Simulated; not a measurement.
# V_Se (0) in a 54-atom cell of CdSe (F-43m)

How does the lattice of CdSe (F-43m) respond to V_Se at charge 0, and which states lie at the filling edge? The model is a cell of 54 host atoms with 1 Se taken out.

Calculated with an electronic-structure code; plane-wave PAW DFT, r2SCAN; relaxation and single points of a defect supercell.

## (1) The structure

The cell holds 53 atoms: 27 Cd and 26 Se. Cell: a = 13.013 Å, b = 13.013 Å, c = 13.013 Å, α = 60.0°, β = 60.0°, γ = 60.0°. It derives from CdSe (space group F-43m). Nearest the centre at fractional (0.417, 0.417, 0.417): Cd32 at 2.66 Å, Cd28 at 2.66 Å, Cd27 at 2.66 Å, Cd44 at 2.66 Å, Se24 at 4.34 Å, Se16 at 4.34 Å, Se10 at 4.34 Å, Se12 at 4.34 Å.

Coordinates:

```xyz
53
Lattice="0.0000 9.2014 9.2014 9.2014 0.0000 9.2014 9.2014 9.2014 0.0000" Properties=species:S:1:pos:R:3 pbc="T T T"
Cd    0.0000    0.0000    0.0000
Se    1.5336    1.5336    1.5336
Cd    3.0671    3.0671    0.0000
Se    4.6007    4.6007    1.5336
Cd    6.1343    6.1343    0.0000
Se    7.6678    7.6678    1.5336
Cd    3.0671    0.0000    3.0671
Se    4.6007    1.5336    4.6007
Cd    6.1343    3.0671    3.0671
Se    7.6678    4.6007    4.6007
Cd    9.2014    6.1343    3.0671
Se   10.7350    7.6678    4.6007
Cd    6.1343    0.0000    6.1343
Se    7.6678    1.5336    7.6678
Cd    9.2014    3.0671    6.1343
Se   10.7350    4.6007    7.6678
Cd   12.2685    6.1343    6.1343
Se   13.8021    7.6678    7.6678
Cd    0.0000    3.0671    3.0671
Se    1.5336    4.6007    4.6007
Cd    3.0671    6.1343    3.0671
Se    4.6007    7.6678    4.6007
Cd    6.1343    9.2014    3.0671
Se    7.6678   10.7350    4.6007
Cd    3.0671    3.0671    6.1343
Se    4.6007    4.6007    7.6678
Cd    6.1343    6.1343    6.1343
Cd    9.2014    9.2014    6.1343
Se   10.7350   10.7350    7.6678
Cd    6.1343    3.0671    9.2014
Se    7.6678    4.6007   10.7350
Cd    9.2014    6.1343    9.2014
Se   10.7350    7.6678   10.7350
Cd   12.2685    9.2014    9.2014
Se   13.8021   10.7350   10.7350
Cd    0.0000    6.1343    6.1343
Se    1.5336    7.6678    7.6678
Cd    3.0671    9.2014    6.1343
Se    4.6007   10.7350    7.6678
Cd    6.1343   12.2685    6.1343
Se    7.6678   13.8021    7.6678
Cd    3.0671    6.1343    9.2014
Se    4.6007    7.6678   10.7350
Cd    6.1343    9.2014    9.2014
Se    7.6678   10.7350   10.7350
Cd    9.2014   12.2685    9.2014
Se   10.7350   13.8021   10.7350
Cd    6.1343    6.1343   12.2685
Se    7.6678    7.6678   13.8021
Cd    9.2014    9.2014   12.2685
Se   10.7350   10.7350   13.8021
Cd   12.2685   12.2685   12.2685
Se   13.8021   13.8021   13.8021
```

The host's dielectric constants go in as inputs: 8.43 for the electrons alone, 12.20 with the ions, computed on the host (DFPT, PBEsol, on the r2SCAN cell), and a cell off the functional's own equilibrium shifts the ionic part.

The cell's shortest repeat is 13.0 Å.

## (2) Geometry, r2SCAN

Random displacements of about 0.05 Å break the site symmetry at the start, so that the relaxation can reach a distorted minimum if there is one. Forces are taken at one point at (¼, ¼, ¼).

Contents of q0.relax/input.yaml:

```yaml
crystal:
  lattice:
    - [0.0, 3.06713685, 3.06713685]
    - [3.06713685, 0.0, 3.06713685]
    - [3.06713685, 3.06713685, 0.0]
  atoms:
    - { symbol: Cd, position: [0.0, 0.0, 0.0] }
    - { symbol: Se, position: [0.25, 0.25, 0.25] }
  supercell: [3, 3, 3]
  defects: [{ vacancy: 27 }]
basis:
  ecutwfc: 500
  xc_grid: 2
hamiltonian:
  xc: r2scan
  pseudopotentials: { kind: paw, paw: { folder: soft_1 } }
kpoints:
  mp_grid: { grid: [1, 1, 1], shift: [0.25, 0.25, 0.25] }
scf:
  occupations: { method: fixed }
  max_iter: 60
output:
  forces: true
  charged_corrections: { epsilon: 8.43, static_epsilon: 12.2 }
relax:
  f_tol: 0.02
  max_steps: 80
  random_displacement: { amplitude: 0.05, seed: 794 }
checkpoint:
  write: "../q0.relax.run"
  compress: false
  write_wavefunctions: true
  write_every: 100000
```

On the command line:

```sh
$ dft run input.yaml --threads 32 --pin off --max-ram 56524MiB --backend cuda --events-out ev --progress --plain --runs-dir out --max-vram 78GiB
```

Log:

```text
Engine: dft, aarch64-unknown-linux-gnu
[...]
Pseudopotential: Cd, paw, valence charge 20, recommended cutoff 500 eV (meta_gga), soft_1/Cd.paw
Pseudopotential: Se, paw, valence charge 16, recommended cutoff 500 eV (meta_gga), soft_1/Se.paw
Functional definition: r2SCAN
[...]
Crystal: 53 atoms, lattice volume = 1558.092 Å³
Basis set: ecut = 500 eV, 39597 PW (Γ), exchange–correlation on 192×192×192 points (8 copies of the dense FFT grid, shifted against one another)
Bands: 574, of which v1, the nominal top of the filled ones, is band 478 counted from 1 (477 counted from 0)
[...]
k-points: 1
[...]
Functional: x = r2scan, c = r2scan; τ floored in thin density (d = 2e-4 eV/Å³)
[...]
SCF iter   9: F=-365709.783908 eV  HF=-365709.783908 eV  |F-HF|=1.85e-7  |Δ(HF+E_count)|=   4.72e-7  Δρ=5.48e-6  dr2=7.25e-7  dr2_τ=1.96e-8  ethr=1.05e-9  ⟨swp⟩=4.0  Hψ=1517  notcnv=0
SCF 1 converged in 9 iterations: F = -365709.783908 eV  dr2 = 7.25e-7
[...]
relax step   1: F+E_penalty+E_count = -365709.78390804 eV  Δ(F+E_penalty+E_count) = +0.000e0 eV  max|allowed force component| = 5.884e-1 eV/Å  Δτ_max = 0.0000 Å  (9 SCF iters, dr2 threshold 1.00e-5 eV [...]
[...]
relax step   4: F+E_penalty+E_count = -365710.50548404 eV  Δ(F+E_penalty+E_count) = -3.546e-2 eV  max|allowed force component| = 7.338e-2 eV/Å  Δτ_max = 0.1439 Å  (7 SCF iters, dr2 threshold 3.12e-6 e [...]
[...]
SCF 9 converged in 7 iterations: F = -365710.621910 eV  dr2 = 1.16e-6
[...]
SCF 10 converged in 8 iterations: F = -365710.630972 eV  dr2 = 1.48e-7
[...]
SCF 15 converged in 2 iterations: F = -365710.633400 eV  dr2 = 2.44e-9
[...]
--- Relaxed structure (14 steps of the walk, 12 accepted, 0 SCFs on fresh bases) ---
[...]
```

Elapsed: 15 s, on 1 × NVIDIA GB200 with 32 threads of Arm Neoverse V2, shared host; peak memory 2.7 GiB; 42 s of CPU time.

Relaxation path:

```tsv
step	energy less that of the first step (eV)	largest force component (eV/Å)
1	0.0000	0.5884
2	-0.5179	0.3336
3	-0.6861	0.1365
4	-0.7216	0.0734
5	-0.7282	0.0487
6	-0.7474	0.0786
7	-0.7697	0.1002
8	-0.7986	0.1018
9	-0.8380	0.0565
10	-0.8471	0.0307
11	-0.8469	0.0467
12	-0.8471	0.0307
13	-0.8469	0.0467
14	-0.8495	0.0068
```

Relaxation steps 11, 13 were tried and not accepted.

The atoms that moved most (Å, from the sites as typed, ahead of the random displacement, the mean shift of all atoms taken out):

```tsv
atom	dx	dy	dz	length
Cd44	0.465	-0.289	-0.289	0.619
Cd27	-0.345	-0.343	-0.344	0.596
Cd32	-0.279	0.446	-0.274	0.593
Cd28	-0.277	-0.273	0.445	0.591
Se43	0.135	0.078	-0.094	0.182
Se39	0.134	-0.093	0.079	0.182
Se16	-0.091	0.131	0.077	0.177
Se12	-0.090	0.078	0.130	0.176
```

The largest force component ends at 0.0068 eV/Å, within the tolerance of 0.02 eV/Å. The energy fell by 0.85 eV, counted from the randomly displaced start.

The atoms nearest to the centre after the run:

```tsv
atom	distance (Å)
Cd44	2.064
Cd28	2.082
Cd32	2.083
Cd27	3.252
Se12	4.177
Se16	4.178
Se39	4.181
Se24	4.182
Se43	4.183
Se31	4.187
```

## (3) Levels and charges at this geometry

Defect states can disperse in a cell of this size, so the energy is taken again at a 2×2×2 shifted mesh, on the relaxed structure. This run also reports how far each state near the gap is spread.

The sampling is now a 2×2×2 shifted mesh.

Contents of q0.point/input.yaml:

```yaml
crystal:
  checkpoint: "../q0.relax.run"
  host: checkpoint
basis:
  ecutwfc: 500
  xc_grid: 2
hamiltonian:
  xc: r2scan
  pseudopotentials: { kind: paw, paw: { folder: soft_1 } }
kpoints:
  mp_grid: { grid: [2, 2, 2], shift: [0.5, 0.5, 0.5] }
scf:
  occupations: { method: fermi_dirac, width: 0.01 }
  max_iter: 60
output:
  forces: true
  eigenvalues: true
  charged_corrections:
    epsilon: 8.43
    static_epsilon: 12.2
    defect_position: [0.416667, 0.416667, 0.416667]
  eigenstates: { localisation: true }
  populations: true
  band_densities: [{ bands: [v1, v1] }, { bands: [c1, c1] }]
  write_density: true
  write_potential: true
  volumetric_format: npy
  elf: true
checkpoint:
  read: "../q0.relax.run"
  write: "../q0.point.run"
  compress: false
  write_wavefunctions: false
  write_every: 100000
```

Log:

```text
crystal.checkpoint: the structure is that of <dir>, a `relax` run, at its step 14: its result, under r2scan at a charge of 0 e; 53 atoms read, 0 with a starting moment; crystal.structure_sha256 for th [...]
[...]
Crystal: 53 atoms, lattice volume = 1558.092 Å³
Basis set: ecut = 500 eV, 39597 PW (Γ), exchange–correlation on 192×192×192 points (8 copies of the dense FFT grid, shifted against one another)
Bands: 574, of which v1, the nominal top of the filled ones, is band 478 counted from 1 (477 counted from 0)
[...]
SCF iter   2: F=—  HF=-365712.258217 eV  |F-HF|=—  |Δ(HF+E_count)|=   6.71e-3  Δρ=7.94e-4  dr2=1.49e-2  dr2_τ=2.18e-4  ethr=6.66e-6  ⟨swp⟩=3.0  Hψ=2926  notcnv=0
[...]
SCF iter   7: F=—  HF=-365712.263769 eV  |F-HF|=—  |Δ(HF+E_count)|=   2.03e-7  Δρ=2.62e-6  dr2=1.43e-7  dr2_τ=5.35e-9  ethr=1.12e-10  ⟨swp⟩=2.0  Hψ=3812  notcnv=0
SCF iter   8: F=-365712.263769 eV  HF=-365712.263769 eV  |F-HF|=2.74e-9  |Δ(HF+E_count)|=   4.77e-8  Δρ=8.82e-7  dr2=1.74e-8  dr2_τ=5.67e-10  ethr=1.05e-11  ⟨swp⟩=10.0  Hψ=20289  notcnv=0
SCF 1 converged in 8 iterations: F = -365712.263769 eV  dr2 = 1.74e-8
[...]
SCF converged after 8 iterations
[...]
--- Löwdin populations: 53 sites ---
[...]
spilling = 0.005177 (of n_electrons = 956.000000)
--- Band densities, each state counted as filled ---
[...]
```

It took 7.8 s on 1 × NVIDIA GB200 with 32 threads; peak memory 3.8 GiB; 78 s of CPU time.

In the SCF lines HF is the Harris–Foulkes energy and dr2 the Hartree energy of the density residual, in eV; the loop may stop once dr2 is under the threshold and the program's other checks hold. Hψ counts applications of the Hamiltonian.

Under r2SCAN at a 2×2×2 shifted mesh the largest force component on this structure is 0.10 eV/Å.

From eigenstates.tsv, first k-point; energies on the run's zero. The participation number counts the atoms that a state is spread over, of 53; bands count from 0.

```tsv
spin	band	energy (eV)	occupation	participation	largest share on	share
both	472	5.989	2.00	25.5	Se12	0.07
both	473	6.071	2.00	32.6	Se31	0.06
both	474	6.072	2.00	32.6	Se16	0.05
both	475	6.236	2.00	19.9	Cd44	0.11
both	476	6.369	2.00	32.4	Se18	0.05
both	477	6.370	2.00	32.4	Se49	0.05
both	478	8.196	0.00	49.1	Cd27	0.04
both	479	9.009	0.00	25.1	Cd27	0.15
both	480	9.057	0.00	9.8	Cd28	0.21
both	481	9.074	0.00	10.0	Cd44	0.25
both	482	9.272	0.00	45.5	Cd27	0.06
```

Under r2SCAN at the first k-point of a 2×2×2 shifted mesh, the highest filled state is spread over 32 of 53 atoms, and the lowest empty one, 1.83 eV above it, is spread over 49 of 53 atoms.

From the caveats of place-levels on the r2SCAN run of this state at a 2×2×2 shifted mesh, each cut to its opening words:

- charge 0: its alignment with the host at atomic sites is doubtful: the mean over the far sites moves by -0.0767 eV from their farther parts to their nearer, more than [...]

## (4) Outcome

```json
{"charge": "0", "total moment": "none, the run has no spin polarisation", "energy gained in the first finished relaxation of this state as set up": "0.85 eV, from the randomly displaced start", "largest displacement from the ideal sites": "0.62 Å", "atoms nearest to the centre": "Cd 2.06, Cd 2.08, Cd 2.08, Cd 3.25, Se 4.18, Se 4.18, Se 4.18, Se 4.18, Se 4.18, Se 4.19 Å", "highest filled state at the first k-point": "spread over 32 of 53 atoms", "lowest empty state at the first k-point": "1.83 eV above it, spread over 49 of 53 atoms"}
```

At charge 0 the cell relaxes by 0.85 eV from its start (a figure that depends in part on that start) in its first finished relaxation; after the last one (r2SCAN) atoms stand up to 0.62 Å from the ideal sites; at the first k-point the highest filled state is spread over 32 of 53 atoms and the lowest empty one lies 1.83 eV above it. place-levels (r2SCAN) holds charge 0 at 0 μB, and puts (+1/0) at 0.92 eV (with band filling) (no change of the lowest state) and (0/−1) at 1.03 eV (with band filling) above the valence top, with a gap of 1.03 eV. The energy fell by 0.849 eV from the randomly displaced start; against the sites as typed, Cd44 ends farthest off, by 0.62 Å, once the mean shift is taken out. What this leaves open: r2SCAN makes the gap too small and tends to spread out bound carriers; spin–orbit coupling, which can matter with heavy atoms, is left out.

[Logs are printed without paths, hosts, clocks, repeated set-up lines and the standing remarks that a program may print on its own settings, such as how far it seeks lower states.]

[Hosts, paths, dates, database ids (printed as entryN), source tags and the programs' standing remarks are cut or masked in the printed files.]

[A defect's name tells the site on which it was built; relaxed atoms can leave that site.]

[For some hosts the program warned that the k-mesh of the response run may be too coarse for force constants and the static dielectric constant; such warnings are not shown here.]
